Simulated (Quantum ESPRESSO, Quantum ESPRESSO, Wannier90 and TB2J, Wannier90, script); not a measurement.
# FeNi: a test of exchange couplings that could not be completed

Aim: exchange couplings of FeNi from a Wannier model, and a test of them on the energies of other orders.

Main program and level: Quantum ESPRESSO, Wannier90 and TB2J; PBE, plane waves, collinear spins.

## Step 1: Set-up

It takes space group P4/mmm (No. 123, tetragonal). Conventional cell: a = 2.533 Å, b = 2.533 Å, c = 3.582 Å, α = 90.00°, β = 90.00°, γ = 90.00°. Nearest to Fe lie 8 Ni at 2.53 Å and 4 Fe at 2.53 Å. Nearest to Ni lie 8 Fe at 2.53 Å and 4 Ni at 2.53 Å. Farther neighbours are not listed.

As a file:

```cif
data_structure
_symmetry_space_group_name_H-M 'P4/mmm'
_symmetry_Int_Tables_number 123
_cell_length_a 2.5330
_cell_length_b 2.5330
_cell_length_c 3.5820
_cell_angle_alpha 90.000
_cell_angle_beta 90.000
_cell_angle_gamma 90.000
_cell_volume 22.98
loop_
_atom_site_label
_atom_site_type_symbol
_atom_site_symmetry_multiplicity
_atom_site_Wyckoff_symbol
_atom_site_fract_x
_atom_site_fract_y
_atom_site_fract_z
_atom_site_occupancy
Fe1 Fe 1 a 0.00000 0.00000 0.00000 1
Ni1 Ni 1 d 0.50000 0.50000 0.50000 1
```

The cell is taken from the Crystallography Open Database. 

## Step 2: Self-consistent run

Isotropic couplings come from the two spin channels of a collinear state, so this run has no spin–orbit coupling. It also sets the energy scale for the windows.

Starting order: parallel moments.

Input file scf.in:

```
&control
  calculation = 'scf', prefix = 'w', outdir = './tmp', pseudo_dir = './pseudo'
/
&system
  ibrav = 0, nat = 2, ntyp = 2
  ecutwfc = 100
  occupations = 'smearing', smearing = 'fd', degauss = 0.003675
  nbnd = 29
  nspin = 2
  starting_magnetization(1) = 0.262
  starting_magnetization(2) = 0.083
/
&electrons
  conv_thr = 1e-09, mixing_beta = 0.4, mixing_mode = 'TF', electron_maxstep = 100
/
CELL_PARAMETERS angstrom
 2.53300000 0.00000000 0.00000000
 0.00000000 2.53300000 0.00000000
 0.00000000 0.00000000 3.58200000
ATOMIC_SPECIES
 Fe 1.0 Fe.upf
 Ni 1.0 Ni.upf
ATOMIC_POSITIONS crystal
 Fe 0.00000000 0.00000000 0.00000000
 Ni 0.50000000 0.50000000 0.50000000
K_POINTS automatic
 8 8 6 0 0 0
```

Started as:

```bash
> OMP_NUM_THREADS=1 mpirun -n 4 pw.x -nk 4 -in scf.in > scf.out
```

What it wrote:

```text
[excerpt: banner, timings and solver notes left out]
Program PWSCF v.7.5 starts
     bravais-lattice index     =            0
     lattice parameter (alat)  =       4.7867  a.u.
     unit-cell volume          =     155.0931 (a.u.)^3
     number of atoms/cell      =            2
     number of atomic types    =            2
     number of electrons       =        34.00
     number of Kohn-Sham states=           29
     kinetic-energy cutoff     =     100.0000  Ry
     charge density cutoff     =     400.0000  Ry
     scf convergence threshold =      1.0E-09
     mixing beta               =       0.4000
     number of iterations used =            8  TF        mixing
     Exchange-correlation= PBE
                           (   1   4   3   4   0   0   0)
     celldm(1)=   4.786676  celldm(2)=   0.000000  celldm(3)=   0.000000
     celldm(4)=   0.000000  celldm(5)=   0.000000  celldm(6)=   0.000000
     crystal axes: (cart. coord. in units of alat)
               a(1) = (   1.000000   0.000000   0.000000 )
               a(2) = (   0.000000   1.000000   0.000000 )
               a(3) = (   0.000000   0.000000   1.414133 )
     reciprocal axes: (cart. coord. in units 2 pi/alat)
               b(1) = (  1.000000  0.000000  0.000000 )
               b(2) = (  0.000000  1.000000  0.000000 )
               b(3) = (  0.000000  0.000000  0.707147 )
     PseudoPot. # 1 for Fe read from file:
     ./pseudo/Fe.upf
     Pseudo is Norm-conserving + core correction, Zval = 16.0
     Generated using ONCVPSP code by D. R. Hamann
     PseudoPot. # 2 for Ni read from file:
     ./pseudo/Ni.upf
     Pseudo is Norm-conserving + core correction, Zval = 18.0
     Generated using ONCVPSP code by D. R. Hamann
     atomic species   valence    mass     pseudopotential
     Fe               16.00     1.00000     Fe( 1.00)
     Ni               18.00     1.00000     Ni( 1.00)
     Starting magnetic structure
     atomic species   magnetization
     Fe              0.262
     Ni              0.083
     16 Sym. Ops., with inversion, found
   Cartesian axes
     site n.     atom                  positions (alat units)
         1        Fe     tau(   1) = (   0.0000000   0.0000000   0.0000000  )
         2        Ni     tau(   2) = (   0.5000000   0.5000000   0.7070667  )
     number of k points=    60  Fermi-Dirac smearing, width (Ry)=  0.0037
[... cut ...]
     total energy              =    -586.27275962 Ry
     estimated scf accuracy    <       0.00000008 Ry
     total magnetization       =     3.40 Bohr mag/cell
     absolute magnetization    =     3.72 Bohr mag/cell
     iteration # 10     ecut=   100.00 Ry     beta= 0.40
     total energy              =    -586.27275963 Ry
     estimated scf accuracy    <       0.00000001 Ry
     total magnetization       =     3.40 Bohr mag/cell
     absolute magnetization    =     3.72 Bohr mag/cell
     iteration # 11     ecut=   100.00 Ry     beta= 0.40
     total energy              =    -586.27275964 Ry
     estimated scf accuracy    <          2.1E-09 Ry
     total magnetization       =     3.40 Bohr mag/cell
     absolute magnetization    =     3.72 Bohr mag/cell
     iteration # 12     ecut=   100.00 Ry     beta= 0.40
     Magnetic moment per site  (integrated on atomic sphere of radius R)
     atom   1 (R=0.412)  charge= 14.4897  magn=  2.7874
     atom   2 (R=0.412)  charge= 16.8189  magn=  0.7131
     End of self-consistent calculation
     Number of k-points >= 100: set verbosity='high' to print the bands.
     the Fermi energy is    17.9981 ev
!    total energy              =    -586.27275964 Ry
     estimated scf accuracy    <          1.1E-10 Ry
     smearing contrib. (-TS)   =      -0.00079790 Ry
     internal energy E=F+TS    =    -586.27196173 Ry
     The total energy is F=E-TS. E is the sum of the following terms:
     one-electron contribution =    -273.86565253 Ry
     hartree contribution      =     158.17121803 Ry
     xc contribution           =     -78.42799574 Ry
     ewald contribution        =    -392.14953150 Ry
     total magnetization       =     3.40 Bohr mag/cell
     absolute magnetization    =     3.72 Bohr mag/cell
     convergence has been achieved in  12 iterations
     XML data file, charge density, pseudopotentials, collected wavefunctions
     Called by init_run:
     Called by electrons:
     Called by c_bands:
     Called by *egterg:
     Called by h_psi:
                                        0.00s GPU  (    1077 calls)
     General routines
     Parallel routines
=------------------------------------------------------------------------------=
   JOB DONE.
=------------------------------------------------------------------------------=
=------------------------------------------------------------------------------=
   JOB DONE.
=------------------------------------------------------------------------------=
```

Elapsed: 24 s, on 4 MPI ranks of Arm Neoverse V2, shared host.

Numbers from this step:

```
Fermi energy           : 18.00 eV
magnetization          : 3.4 μB
absolute magnetization : 3.72 μB
```

Spin moment in the sphere by atom:

```csv
atom,spin moment in the sphere (μB)
Fe1,2.79
Ni2,0.71
```

The run ends ferromagnetic, in the typed pattern.

## Step 3: States on the Wannier mesh

This interface needs every point of a uniform mesh, without symmetry, and many empty states for the outer window.

Input file nscf.in:

```
&control
  calculation = 'nscf', prefix = 'w', outdir = './tmp', pseudo_dir = './pseudo', verbosity = 'low'
/
&system
  ibrav = 0, nat = 2, ntyp = 2
  ecutwfc = 100
  occupations = 'smearing', smearing = 'fd', degauss = 0.003675
  nbnd = 46
  nspin = 2
  starting_magnetization(1) = 0.262
  starting_magnetization(2) = 0.083
  nosym = .true., noinv = .true.
/
&electrons
  conv_thr = 1e-09, mixing_beta = 0.4, mixing_mode = 'TF', electron_maxstep = 100, diago_full_acc = .true.
/
CELL_PARAMETERS angstrom
 2.53300000 0.00000000 0.00000000
 0.00000000 2.53300000 0.00000000
 0.00000000 0.00000000 3.58200000
ATOMIC_SPECIES
 Fe 1.0 Fe.upf
 Ni 1.0 Ni.upf
ATOMIC_POSITIONS crystal
 Fe 0.00000000 0.00000000 0.00000000
 Ni 0.50000000 0.50000000 0.50000000
K_POINTS crystal
100
 0.0000000000 0.0000000000 0.0000000000 0.01000000
 0.0000000000 0.0000000000 0.2500000000 0.01000000
 0.0000000000 0.0000000000 0.5000000000 0.01000000
 ... (the rest of the uniform mesh)
```

Started as:

```bash
> OMP_NUM_THREADS=1 mpirun -n 4 pw.x -nk 4 -in nscf.in > nscf.out
```

What it wrote:

```text
[excerpt: banner, timings and solver notes left out]
[banner, memory and clock lines left out]
     bravais-lattice index     =            0
     lattice parameter (alat)  =       4.7867  a.u.
     unit-cell volume          =     155.0931 (a.u.)^3
     number of atoms/cell      =            2
     number of atomic types    =            2
     number of electrons       =        34.00
     number of Kohn-Sham states=           46
     kinetic-energy cutoff     =     100.0000  Ry
     charge density cutoff     =     400.0000  Ry
[...]
new r_m :   0.4125 (alat units)  1.9744 (a.u.) for type    2
     The potential is recalculated from file :
     ./tmp/w.save/charge-density
     Starting wfcs are   20 randomized atomic wfcs +   26 random wfcs
     Band Structure Calculation
     End of band structure calculation
     Number of k-points >= 100: set verbosity='high' to print the bands.
     the Fermi energy is    18.0768 ev
     (compare with:    17.9981 eV, computed in scf)
     XML data file, pseudopotentials, collected wavefunctions
                                        0.00s GPU  (    1670 calls)
                                        0.00s GPU  (    1670 calls)
```

It took 40 s on 4 MPI ranks; 2.6 min of CPU time.

## Step 4: The interface to Wannier90, spin up

Overlaps and projections are written for Wannier90; the same call with spin_component = 'down' serves the other channel.

Input file pw2wan.in:

```
&inputpp
  outdir = './tmp', prefix = 'w', seedname = 'w_up'
  write_mmn = .true., write_amn = .true., spin_component = 'up'
/
```

Started as:

```bash
> OMP_NUM_THREADS=1 mpirun -n 4 pw2wannier90.x -in pw2wan.in > pw2wannier90_up.out
```

What it wrote:

```text
[excerpt: banner, timings and solver notes left out]
[banner, memory and clock lines left out]
     Reading nscf_save data
     ./tmp/w.save/
     IMPORTANT: XC functional enforced from input :
     Exchange-correlation= PBE
                           (   1   4   3   4   0   0   0)
     Any further DFT definition will be discarded
     Please, verify this is what you really want
     Reading collected, re-writing distributed wavefunctions
      Spin CASE ( up )
  Wannier mode is: standalone
  -----------------
  *** Reading nnkp
  -----------------
[...]
[... cut ...]
    0.500000    0.500000    0.707067  2  4  1    1.000000
    0.500000    0.500000    0.707067  2  5  1    1.000000
  Reading data about k-point neighbours
  All neighbours are found
  Opening pp-files
  *** Compute  A projections
  Number of local k points =      200
  AMN calculated
  ---------------
  *** Compute  M
  ---------------
  Number of local k points =      200
  MMN calculated
  *** Orbital terms are not computed
  *** SHC terms are not computed
  ----------------
  *** Write bands
  ----------------
  *** Plot info is not printed
  *** Parity info is not printed
  ------------
  *** Stop pp
  ------------
     Internal routines:
     Internal routines:
```

It took 13 s on 4 MPI ranks; 52 s of CPU time.

## Step 5: Subspace and localisation, spin up

Wannier90 first disentangles the subspace, then fixes the gauge.

Input file w_up.win:

```
num_wann = 18
num_bands = 38
exclude_bands = 1-8
dis_win_max = 71.5
dis_froz_max = 21.0
dis_num_iter = 200
dis_conv_tol = 1e-7
dis_mix_ratio = 0.8
num_iter = 100
conv_tol = 1e-6
conv_window = 4
num_print_cycles = 50
guiding_centres = true
write_hr = true
write_xyz = true
begin projections
f=0.000000,0.000000,0.000000:s;p;d
f=0.500000,0.500000,0.500000:s;p;d
end projections
begin unit_cell_cart
ang
 2.53300000 0.00000000 0.00000000
 0.00000000 2.53300000 0.00000000
 0.00000000 0.00000000 3.58200000
end unit_cell_cart
begin atoms_frac
Fe 0.00000000 0.00000000 0.00000000
Ni 0.50000000 0.50000000 0.50000000
end atoms_frac
mp_grid = 5 5 4
begin kpoints
 0.0000000000 0.0000000000 0.0000000000
 0.0000000000 0.0000000000 0.2500000000
 0.0000000000 0.0000000000 0.5000000000
 ... (the rest of the uniform mesh)
end kpoints
```

Started as:

```bash
> OMP_NUM_THREADS=1 mpirun -n 4 wannier90.x w_up > wannier90_up.out
```

What it wrote:

```text
[excerpt: banners, tables of k-points and intermediate centres left out]
                                    SYSTEM
                                    ------
                              Lattice Vectors (Ang)
                    a_1     2.533000   0.000000   0.000000
                    a_2     0.000000   2.533000   0.000000
                    a_3     0.000000   0.000000   3.582000
                   Unit Cell Volume:      22.98243  (Ang^3)
                        Reciprocal-Space Vectors (Ang^-1)
                    b_1     2.480531   0.000000   0.000000
[...]
 All done: wannier90 exiting
```

Read from the output:

```yaml
gauge_invariant_spread: 9.122 Å²
diagonal_spread: 0.005503 Å²
off_diagonal_spread: 2.936 Å²
total_spread: 12.06 Å²
```

Interpolated by postw90 (geninterp) along a path through the zone, the model misses the run's bands near the Fermi energy by 35 meV r.m.s. (204 meV at most).

## Step 6: Wannier90, spin down

w_dn.win is the same file as w_up.win; the overlaps are those of the other spin channel.

Started as:

```bash
> OMP_NUM_THREADS=1 mpirun -n 4 wannier90.x w_dn > wannier90_dn.out
```

What it wrote:

```text
[excerpt: banners, tables of k-points and intermediate centres left out]
                                    SYSTEM
                                    ------
                              Lattice Vectors (Ang)
                    a_1     2.533000   0.000000   0.000000
                    a_2     0.000000   2.533000   0.000000
                    a_3     0.000000   0.000000   3.582000
                   Unit Cell Volume:      22.98243  (Ang^3)
                        Reciprocal-Space Vectors (Ang^-1)
                    b_1     2.480531   0.000000   0.000000
[...]
 All done: wannier90 exiting
```

This step gave:

| Quantity | Value |
| --- | --- |
| gauge-invariant spread | 9.298 Å² |
| diagonal spread | 0.02769 Å² |
| off-diagonal spread | 3.686 Å² |
| total spread | 13.01 Å² |

Interpolated by postw90 (geninterp) along a path through the zone, the model misses the run's bands near the Fermi energy by 13 meV r.m.s. (134 meV at most).

(Part 1 of 2 ends here.)

[Logs and program files are shortened in this print: banners, set-up blocks, solver, clock and traceback lines can be left out without a mark of their own.]

[Logs are printed without paths, hosts, clocks, repeated set-up lines and the standing remarks that a program may print on its own settings, such as how far it seeks lower states.]

[Hosts, paths, dates, database ids (printed as entryN), source tags and the programs' standing remarks are cut or masked in the printed files.]

[Where a cell is said to come from a database of computed structures, the database is the Materials Project.]

[Lattice constants of own cells that a recipe calls measured were typed without a cited source.]
